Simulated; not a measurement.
# A breaking trace: apex to apex contact, between Ag (111) faces with pyramids, part 4 of 7

Aim: conductance and force as the electrodes are drawn apart.

The experiment to be reproduced. At 4.2 K the conductance histogram of silver contacts is dominated by one sharp peak at 1 G0 (Thijssen et al., Phys. Rev. Lett. (2006), arXiv:cond-mat/0509376).

DFT PBE, plane waves, PAW; relaxation of a junction, electrodes held but for their tips (the session's first sound run).

So far, conductance of the junction (G₀): step 3 (the open system, displacement 0 Å) 0.965; step 5 (displacement 0.3 Å) 0.951; step 7 (displacement 0.6 Å) 0.940.

### Step 8. Relaxing the junction, displacement 0.9 Å

This step: DFT PBE, plane waves, PAW; relaxation of a junction, electrodes held but for their tips.

The electrodes are moved to a displacement of 0.9 Å, starting from the last relaxed geometry, with the added length put in thirds behind each tip atom and into one gap between the tips; the free atoms then relax.

The cell differs from the one that the last finished run ended in (c 24.470 → 24.770 Å).

File input.yaml:

```yaml
crystal:
  lattice:
    - [8.8034794258, 0.0, 0.0]
    - [4.4017397129, 7.6240368244, 0.0]
    - [0.0, 0.0, 24.7696358756]
  atoms:
    - { symbol: Ag, position: [0.722222222, 0.722222222, 0.0] }
    - { symbol: Ag, position: [0.722222222, 0.055555556, 0.0] }
    - { symbol: Ag, position: [0.722222222, 0.388888889, 0.0] }
    - { symbol: Ag, position: [0.055555556, 0.722222222, 0.0] }
    - { symbol: Ag, position: [0.055555556, 0.055555556, 0.0] }
    - { symbol: Ag, position: [0.055555556, 0.388888889, 0.0] }
    - { symbol: Ag, position: [0.388888889, 0.722222222, 0.0] }
    - { symbol: Ag, position: [0.388888889, 0.055555556, 0.0] }
    - { symbol: Ag, position: [0.388888889, 0.388888889, 0.0] }
    - { symbol: Ag, position: [0.833333333, 0.833333333, 0.096731483] }
    - { symbol: Ag, position: [0.833333333, 0.166666667, 0.096731483] }
    - { symbol: Ag, position: [0.833333333, 0.5, 0.096731483] }
    - { symbol: Ag, position: [0.166666667, 0.833333333, 0.096731483] }
    - { symbol: Ag, position: [0.166666667, 0.166666667, 0.096731483] }
    - { symbol: Ag, position: [0.166666667, 0.5, 0.096731483] }
    - { symbol: Ag, position: [0.5, 0.833333333, 0.096731483] }
    - { symbol: Ag, position: [0.5, 0.166666667, 0.096731483] }
    - { symbol: Ag, position: [0.5, 0.5, 0.096731483] }
    - { symbol: Ag, position: [0.944444444, 0.944444444, 0.193462966] }
    - { symbol: Ag, position: [0.944444444, 0.277777778, 0.193462966] }
    - { symbol: Ag, position: [0.944444444, 0.611111111, 0.193462966] }
    - { symbol: Ag, position: [0.277777778, 0.944444444, 0.193462966] }
    - { symbol: Ag, position: [0.277777778, 0.277777778, 0.193462966] }
    - { symbol: Ag, position: [0.277777778, 0.611111111, 0.193462966] }
    - { symbol: Ag, position: [0.611111111, 0.944444444, 0.193462966] }
    - { symbol: Ag, position: [0.611111111, 0.277777778, 0.193462966] }
    - { symbol: Ag, position: [0.611111111, 0.611111111, 0.193462966] }
    - { symbol: Ag, position: [0.392705825, 0.392705825, 0.287005945] }
    - { symbol: Ag, position: [0.71458835, 0.392705825, 0.287005945] }
    - { symbol: Ag, position: [0.392705825, 0.71458835, 0.287005945] }
    - { symbol: Ag, position: [0.5, 0.5, 0.389211259] }
    - { symbol: Ag, position: [0.5, 0.5, 0.514057257] }
    - { symbol: Ag, position: [0.607294175, 0.607294175, 0.616262572] }
    - { symbol: Ag, position: [0.28541165, 0.607294175, 0.616262572] }
    - { symbol: Ag, position: [0.607294175, 0.28541165, 0.616262572] }
    - { symbol: Ag, position: [0.388888889, 0.388888889, 0.709805551] }
    - { symbol: Ag, position: [0.388888889, 0.722222222, 0.709805551] }
    - { symbol: Ag, position: [0.388888889, 0.055555556, 0.709805551] }
    - { symbol: Ag, position: [0.722222222, 0.388888889, 0.709805551] }
    - { symbol: Ag, position: [0.722222222, 0.722222222, 0.709805551] }
    - { symbol: Ag, position: [0.722222222, 0.055555556, 0.709805551] }
    - { symbol: Ag, position: [0.055555556, 0.388888889, 0.709805551] }
    - { symbol: Ag, position: [0.055555556, 0.722222222, 0.709805551] }
    - { symbol: Ag, position: [0.055555556, 0.055555556, 0.709805551] }
    - { symbol: Ag, position: [0.5, 0.5, 0.806537034] }
    - { symbol: Ag, position: [0.5, 0.833333333, 0.806537034] }
    - { symbol: Ag, position: [0.5, 0.166666667, 0.806537034] }
    - { symbol: Ag, position: [0.833333333, 0.5, 0.806537034] }
    - { symbol: Ag, position: [0.833333333, 0.833333333, 0.806537034] }
    - { symbol: Ag, position: [0.833333333, 0.166666667, 0.806537034] }
    - { symbol: Ag, position: [0.166666667, 0.5, 0.806537034] }
    - { symbol: Ag, position: [0.166666667, 0.833333333, 0.806537034] }
    - { symbol: Ag, position: [0.166666667, 0.166666667, 0.806537034] }
    - { symbol: Ag, position: [0.611111111, 0.611111111, 0.903268517] }
    - { symbol: Ag, position: [0.611111111, 0.944444444, 0.903268517] }
    - { symbol: Ag, position: [0.611111111, 0.277777778, 0.903268517] }
    - { symbol: Ag, position: [0.944444444, 0.611111111, 0.903268517] }
    - { symbol: Ag, position: [0.944444444, 0.944444444, 0.903268517] }
    - { symbol: Ag, position: [0.944444444, 0.277777778, 0.903268517] }
    - { symbol: Ag, position: [0.277777778, 0.611111111, 0.903268517] }
    - { symbol: Ag, position: [0.277777778, 0.944444444, 0.903268517] }
    - { symbol: Ag, position: [0.277777778, 0.277777778, 0.903268517] }
kpoints:
  mp_grid: { grid: [2, 2, 1] }
scf:
  occupations: { method: fermi_dirac, width: 0.1 }
hamiltonian:
  xc: pbe
relax:
  constraints:
    - { sites: [0, 1, 2, 3, 4, 5, 6, 7, 8, 9, 10, 11, 12, 13, 14, 15, 16, 17, 18, 19, 20, 21, 22, 23, 24, 25, 26, 35, 36, 37, 38, 39, 40, 41, 42, 43, 44, 45, 46, 47, 48, 49, 50, 51, 52, 53, 54, 55, 56, 57, 58, 59, 60, 61] }
  f_tol: 0.05
  max_steps: 45
```

Command:

```
dft run input.yaml --threads 16 --pin off --max-ram 61440MiB --backend cuda --events-out ev --progress --plain --runs-dir out --max-vram 78GiB
```

Numbers of over 12 decimals in the logs are rounded to 6 here.

Log:

```text
[...]
Crystal: 62 atoms, lattice volume = 1662.490 Å³
Basis set: ecut = 420 eV, 32525 PW (Γ), exchange–correlation on 120×120×360 points (8 copies of the dense FFT grid, shifted against one another)
Bands: 707, of which v1, the nominal top of the filled ones, is band 589 counted from 1 (588 counted from 0)
Symmetry: 12 space group operations
[...]
k-points: 2 of 4
[...]
- { symbol: Ag, position: [0.388888889, 0.722222222, -1.6129034823680706e-11] }
    - { symbol: Ag, position: [0.388889, 0.055556, -1.6129034823680706e-11] }
    - { symbol: Ag, position: [0.388889, 0.388888889, -1.6129034823680706e-11] }
    - { symbol: Ag, position: [0.833333, 0.833333, 0.096731] }
[...]
- { symbol: Ag, position: [0.944444, 0.277777778, 0.903269] }
    - { symbol: Ag, position: [0.277778, 0.611111111, 0.903269] }
    - { symbol: Ag, position: [0.277777778, 0.944444444, 0.903269] }
    - { symbol: Ag, position: [0.277778, 0.277777778, 0.903269] }
[key lines of the parts left out:]
SCF converged after 7 iterations
```

It took 4 s on 1 × NVIDIA GB200 with 16 threads of Arm Neoverse V2, shared host; peak memory 1.5 GiB; 9.2 s of CPU time.

The steps of the relaxation:

| step | energy less that of the first step (eV) | largest force component (eV/Å) |
| --- | --- | --- |
| 1 | 0.0000 | 0.1753 |
| 2 | -0.0083 | 0.1435 |
| 3 | -0.0244 | 0.0511 |
| 4 | -0.0300 | 0.0181 |

Forces are held to the 12 operations that the run works with; a distortion that breaks them can't arise in this run.

The atoms that moved most (Å):

| atom | dx | dy | dz | length |
| --- | --- | --- | --- | --- |
| Ag32 | 0.000 | 0.000 | 0.168 | 0.168 |
| Ag31 | 0.000 | 0.000 | -0.168 | 0.168 |
| Ag29 | 0.009 | -0.005 | -0.012 | 0.016 |
| Ag30 | 0.000 | 0.010 | -0.012 | 0.016 |
| Ag28 | -0.009 | -0.005 | -0.012 | 0.016 |
| Ag33 | 0.009 | 0.005 | 0.012 | 0.016 |
| Ag35 | 0.000 | -0.010 | 0.012 | 0.016 |
| Ag34 | -0.009 | 0.005 | 0.012 | 0.016 |

The largest force component on a free atom ends at 0.018 eV/Å, under the limit of 0.05. The apex atoms end 3.43 Å apart.

### Step 9. The open system, displacement 0.9 Å

This step: DFT PBE, plane waves, PAW; transmission of a junction between electrodes.

The transmission is computed for this geometry in the same way.

File input.yaml:

```yaml
crystal:
  lattice:
    - [8.8034794258, 0.0, 0.0]
    - [4.4017397129, 7.6240368244, 0.0]
    - [0.0, 0.0, 24.7696358756]
  atoms:
    - { symbol: Ag, position: [0.722222222, 0.722222222, 0.0] }
    - { symbol: Ag, position: [0.722222222, 0.055555556, 0.0] }
    - { symbol: Ag, position: [0.722222222, 0.388888889, 0.0] }
    - { symbol: Ag, position: [0.055555556, 0.722222222, 0.0] }
    - { symbol: Ag, position: [0.0555555557, 0.0555555557, 0.0] }
    - { symbol: Ag, position: [0.0555555557, 0.3888888887, 0.0] }
    - { symbol: Ag, position: [0.388888889, 0.722222222, 0.0] }
    - { symbol: Ag, position: [0.3888888887, 0.0555555557, 0.0] }
    - { symbol: Ag, position: [0.388888889, 0.388888889, 0.0] }
    - { symbol: Ag, position: [0.8333333333, 0.8333333333, 0.096731483] }
    - { symbol: Ag, position: [0.833333333, 0.166666667, 0.096731483] }
    - { symbol: Ag, position: [0.833333333, 0.5, 0.096731483] }
    - { symbol: Ag, position: [0.166666667, 0.833333333, 0.096731483] }
    - { symbol: Ag, position: [0.1666666667, 0.1666666667, 0.096731483] }
    - { symbol: Ag, position: [0.166666667, 0.5, 0.096731483] }
    - { symbol: Ag, position: [0.5, 0.833333333, 0.096731483] }
    - { symbol: Ag, position: [0.5, 0.166666667, 0.096731483] }
    - { symbol: Ag, position: [0.5, 0.5, 0.096731483] }
    - { symbol: Ag, position: [0.9444444443, 0.9444444443, 0.193462966] }
    - { symbol: Ag, position: [0.944444444, 0.277777778, 0.193462966] }
    - { symbol: Ag, position: [0.9444444443, 0.6111111113, 0.193462966] }
    - { symbol: Ag, position: [0.277777778, 0.944444444, 0.193462966] }
    - { symbol: Ag, position: [0.277777778, 0.277777778, 0.193462966] }
    - { symbol: Ag, position: [0.277777778, 0.611111111, 0.193462966] }
    - { symbol: Ag, position: [0.6111111113, 0.9444444443, 0.193462966] }
    - { symbol: Ag, position: [0.611111111, 0.277777778, 0.193462966] }
    - { symbol: Ag, position: [0.611111111, 0.611111111, 0.193462966] }
    - { symbol: Ag, position: [0.392020072, 0.392020072, 0.2865196456] }
    - { symbol: Ag, position: [0.715959856, 0.392020072, 0.2865196456] }
    - { symbol: Ag, position: [0.392020072, 0.715959856, 0.2865196456] }
    - { symbol: Ag, position: [0.5, 0.5, 0.3824249092] }
    - { symbol: Ag, position: [0.5, 0.5, 0.5208436077] }
    - { symbol: Ag, position: [0.607979928, 0.607979928, 0.6167488713] }
    - { symbol: Ag, position: [0.284040144, 0.607979928, 0.6167488713] }
    - { symbol: Ag, position: [0.607979928, 0.284040144, 0.6167488713] }
    - { symbol: Ag, position: [0.388888889, 0.388888889, 0.709805551] }
    - { symbol: Ag, position: [0.388888889, 0.722222222, 0.709805551] }
    - { symbol: Ag, position: [0.3888888887, 0.0555555557, 0.709805551] }
    - { symbol: Ag, position: [0.722222222, 0.388888889, 0.709805551] }
    - { symbol: Ag, position: [0.722222222, 0.722222222, 0.709805551] }
    - { symbol: Ag, position: [0.722222222, 0.055555556, 0.709805551] }
    - { symbol: Ag, position: [0.0555555557, 0.3888888887, 0.709805551] }
    - { symbol: Ag, position: [0.055555556, 0.722222222, 0.709805551] }
    - { symbol: Ag, position: [0.0555555557, 0.0555555557, 0.709805551] }
    - { symbol: Ag, position: [0.5, 0.5, 0.806537034] }
    - { symbol: Ag, position: [0.5, 0.833333333, 0.806537034] }
    - { symbol: Ag, position: [0.5, 0.166666667, 0.806537034] }
    - { symbol: Ag, position: [0.833333333, 0.5, 0.806537034] }
    - { symbol: Ag, position: [0.8333333333, 0.8333333333, 0.806537034] }
    - { symbol: Ag, position: [0.833333333, 0.166666667, 0.806537034] }
    - { symbol: Ag, position: [0.166666667, 0.5, 0.806537034] }
    - { symbol: Ag, position: [0.166666667, 0.833333333, 0.806537034] }
    - { symbol: Ag, position: [0.1666666667, 0.1666666667, 0.806537034] }
    - { symbol: Ag, position: [0.611111111, 0.611111111, 0.903268517] }
    - { symbol: Ag, position: [0.6111111113, 0.9444444443, 0.903268517] }
    - { symbol: Ag, position: [0.611111111, 0.277777778, 0.903268517] }
    - { symbol: Ag, position: [0.9444444443, 0.6111111113, 0.903268517] }
    - { symbol: Ag, position: [0.9444444443, 0.9444444443, 0.903268517] }
    - { symbol: Ag, position: [0.944444444, 0.277777778, 0.903268517] }
    - { symbol: Ag, position: [0.277777778, 0.611111111, 0.903268517] }
    - { symbol: Ag, position: [0.277777778, 0.944444444, 0.903268517] }
    - { symbol: Ag, position: [0.277777778, 0.277777778, 0.903268517] }
kpoints:
  mp_grid: { grid: [4, 4, 1] }
scf:
  occupations: { method: fermi_dirac, width: 0.1 }
hamiltonian:
  xc: pbe
output:
  transmission:
    leads: [[53, 0]]
    e_range: [-0.42, 0.42]
    de: 0.035
    kmesh: [4, 4]
  write_potential: true
  write_density: true
  volumetric_format: npy
```

Log:

```text
[...]
Crystal: 62 atoms, lattice volume = 1662.490 Å³
Basis set: ecut = 420 eV, 32525 PW (Γ)
Bands: 707, of which v1, the nominal top of the filled ones, is band 589 counted from 1 (588 counted from 0)
Symmetry: 12 space group operations
[...]
k-points: 4 of 16
[...]
transmission: 124 of 124 steps passed
[...]
SCF converged after 8 iterations
[...]
--- Transmission ---
  basis      : 583 plane waves across, 31 finite elements along
  points     : 4, standing for a mesh of 4 x 4
  on the GPU : 4 of these points
[...]
filled         : 12.0 meV over the level at which it is neutral
    channels       : 7.687500e0 a spin
[...]
junction   : crystal 0 to crystal 0, -0.50 to 21.87 Å
    transmission   : 8.415793e-1 a spin
[...]
resistance     : 9.1618e-3 Ω µm² beyond half of each lead's own
```

Run time: 48 s. Hardware: 1 × NVIDIA GB200 with 16 threads; peak memory 6.1 GiB; 5.6 min of CPU time.

The conductance is 0.842 G₀. The conductance is 0.90 times that of the last run that gave one. The lead's Hamiltonian steps by 23.8 meV, which the program lets pass, though it counts in the error estimate. The largest term of the program's error estimate is 46 %, from the k-mesh.

### Step 10. Relaxing the junction, displacement 1.2 Å

This step: DFT PBE, plane waves, PAW; relaxation of a junction, electrodes held but for their tips.

The electrodes are moved to a displacement of 1.2 Å, starting from the last relaxed geometry, with the added length put in thirds behind each tip atom and into one gap between the tips; the free atoms then relax.

The cell differs from the one that the last finished run ended in (c 24.770 → 25.070 Å).

File input.yaml:

```yaml
crystal:
  lattice:
    - [8.8034794258, 0.0, 0.0]
    - [4.4017397129, 7.6240368244, 0.0]
    - [0.0, 0.0, 25.0696358756]
  atoms:
    - { symbol: Ag, position: [0.722222222, 0.722222222, 0.0] }
    - { symbol: Ag, position: [0.722222222, 0.055555556, 0.0] }
    - { symbol: Ag, position: [0.722222222, 0.388888889, 0.0] }
    - { symbol: Ag, position: [0.055555556, 0.722222222, 0.0] }
    - { symbol: Ag, position: [0.055555556, 0.055555556, 0.0] }
    - { symbol: Ag, position: [0.055555556, 0.388888889, 0.0] }
    - { symbol: Ag, position: [0.388888889, 0.722222222, 0.0] }
    - { symbol: Ag, position: [0.388888889, 0.055555556, 0.0] }
    - { symbol: Ag, position: [0.388888889, 0.388888889, 0.0] }
    - { symbol: Ag, position: [0.833333333, 0.833333333, 0.095573929] }
    - { symbol: Ag, position: [0.833333333, 0.166666667, 0.095573929] }
    - { symbol: Ag, position: [0.833333333, 0.5, 0.095573929] }
    - { symbol: Ag, position: [0.166666667, 0.833333333, 0.095573929] }
    - { symbol: Ag, position: [0.166666667, 0.166666667, 0.095573929] }
    - { symbol: Ag, position: [0.166666667, 0.5, 0.095573929] }
    - { symbol: Ag, position: [0.5, 0.833333333, 0.095573929] }
    - { symbol: Ag, position: [0.5, 0.166666667, 0.095573929] }
    - { symbol: Ag, position: [0.5, 0.5, 0.095573929] }
    - { symbol: Ag, position: [0.944444444, 0.944444444, 0.191147859] }
    - { symbol: Ag, position: [0.944444444, 0.277777778, 0.191147859] }
    - { symbol: Ag, position: [0.944444444, 0.611111111, 0.191147859] }
    - { symbol: Ag, position: [0.277777778, 0.944444444, 0.191147859] }
    - { symbol: Ag, position: [0.277777778, 0.277777778, 0.191147859] }
    - { symbol: Ag, position: [0.277777778, 0.611111111, 0.191147859] }
    - { symbol: Ag, position: [0.611111111, 0.944444444, 0.191147859] }
    - { symbol: Ag, position: [0.611111111, 0.277777778, 0.191147859] }
    - { symbol: Ag, position: [0.611111111, 0.611111111, 0.191147859] }
    - { symbol: Ag, position: [0.392020072, 0.392020072, 0.28309096] }
    - { symbol: Ag, position: [0.715959856, 0.392020072, 0.28309096] }
    - { symbol: Ag, position: [0.392020072, 0.715959856, 0.28309096] }
    - { symbol: Ag, position: [0.5, 0.5, 0.381837447] }
    - { symbol: Ag, position: [0.5, 0.5, 0.522588624] }
    - { symbol: Ag, position: [0.607979928, 0.607979928, 0.62133511] }
    - { symbol: Ag, position: [0.284040144, 0.607979928, 0.62133511] }
    - { symbol: Ag, position: [0.607979928, 0.284040144, 0.62133511] }
    - { symbol: Ag, position: [0.388888889, 0.388888889, 0.713278212] }
    - { symbol: Ag, position: [0.388888889, 0.722222222, 0.713278212] }
    - { symbol: Ag, position: [0.388888889, 0.055555556, 0.713278212] }
    - { symbol: Ag, position: [0.722222222, 0.388888889, 0.713278212] }
    - { symbol: Ag, position: [0.722222222, 0.722222222, 0.713278212] }
    - { symbol: Ag, position: [0.722222222, 0.055555556, 0.713278212] }
    - { symbol: Ag, position: [0.055555556, 0.388888889, 0.713278212] }
    - { symbol: Ag, position: [0.055555556, 0.722222222, 0.713278212] }
    - { symbol: Ag, position: [0.055555556, 0.055555556, 0.713278212] }
    - { symbol: Ag, position: [0.5, 0.5, 0.808852141] }
    - { symbol: Ag, position: [0.5, 0.833333333, 0.808852141] }
    - { symbol: Ag, position: [0.5, 0.166666667, 0.808852141] }
    - { symbol: Ag, position: [0.833333333, 0.5, 0.808852141] }
    - { symbol: Ag, position: [0.833333333, 0.833333333, 0.808852141] }
    - { symbol: Ag, position: [0.833333333, 0.166666667, 0.808852141] }
    - { symbol: Ag, position: [0.166666667, 0.5, 0.808852141] }
    - { symbol: Ag, position: [0.166666667, 0.833333333, 0.808852141] }
    - { symbol: Ag, position: [0.166666667, 0.166666667, 0.808852141] }
    - { symbol: Ag, position: [0.611111111, 0.611111111, 0.90442607] }
    - { symbol: Ag, position: [0.611111111, 0.944444444, 0.90442607] }
    - { symbol: Ag, position: [0.611111111, 0.277777778, 0.90442607] }
    - { symbol: Ag, position: [0.944444444, 0.611111111, 0.90442607] }
    - { symbol: Ag, position: [0.944444444, 0.944444444, 0.90442607] }
    - { symbol: Ag, position: [0.944444444, 0.277777778, 0.90442607] }
    - { symbol: Ag, position: [0.277777778, 0.611111111, 0.90442607] }
    - { symbol: Ag, position: [0.277777778, 0.944444444, 0.90442607] }
    - { symbol: Ag, position: [0.277777778, 0.277777778, 0.90442607] }
kpoints:
  mp_grid: { grid: [2, 2, 1] }
scf:
  occupations: { method: fermi_dirac, width: 0.1 }
hamiltonian:
  xc: pbe
relax:
  constraints:
    - { sites: [0, 1, 2, 3, 4, 5, 6, 7, 8, 9, 10, 11, 12, 13, 14, 15, 16, 17, 18, 19, 20, 21, 22, 23, 24, 25, 26, 35, 36, 37, 38, 39, 40, 41, 42, 43, 44, 45, 46, 47, 48, 49, 50, 51, 52, 53, 54, 55, 56, 57, 58, 59, 60, 61] }
  f_tol: 0.05
  max_steps: 45
```

Log:

```text
[...]
Crystal: 62 atoms, lattice volume = 1682.625 Å³
Basis set: ecut = 420 eV, 32933 PW (Γ), exchange–correlation on 120×120×360 points (8 copies of the dense FFT grid, shifted against one another)
Bands: 707, of which v1, the nominal top of the filled ones, is band 589 counted from 1 (588 counted from 0)
Symmetry: 12 space group operations
[...]
k-points: 2 of 4
[...]
- { symbol: Ag, position: [0.388888889, 0.722222222, 1.6129032406259604e-10] }
    - { symbol: Ag, position: [0.388889, 0.055556, 1.6129032406259604e-10] }
    - { symbol: Ag, position: [0.388889, 0.388888889, 1.6129032406259604e-10] }
    - { symbol: Ag, position: [0.833333, 0.833333, 0.095574] }
[...]
- { symbol: Ag, position: [0.944444, 0.277777778, 0.904426] }
    - { symbol: Ag, position: [0.277778, 0.611111111, 0.904426] }
    - { symbol: Ag, position: [0.277777778, 0.944444444, 0.904426] }
    - { symbol: Ag, position: [0.277778, 0.277777778, 0.904426] }
[key lines of the parts left out:]
SCF converged after 5 iterations
```

Elapsed: 4.2 s, on 1 × NVIDIA GB200 with 16 threads; peak memory 1.5 GiB.

The largest force component on a free atom ends at 0.004 eV/Å, under the limit of 0.05. The apex atoms end 3.97 Å apart.

[end of part 4 of 7]

[Logs are printed without paths, hosts, clocks, repeated set-up lines and the standing remarks that a program may print on its own settings, such as how far it seeks lower states.]

[Hosts, paths, dates, database ids (printed as entryN), source tags and the programs' standing remarks are cut or masked in the printed files.]
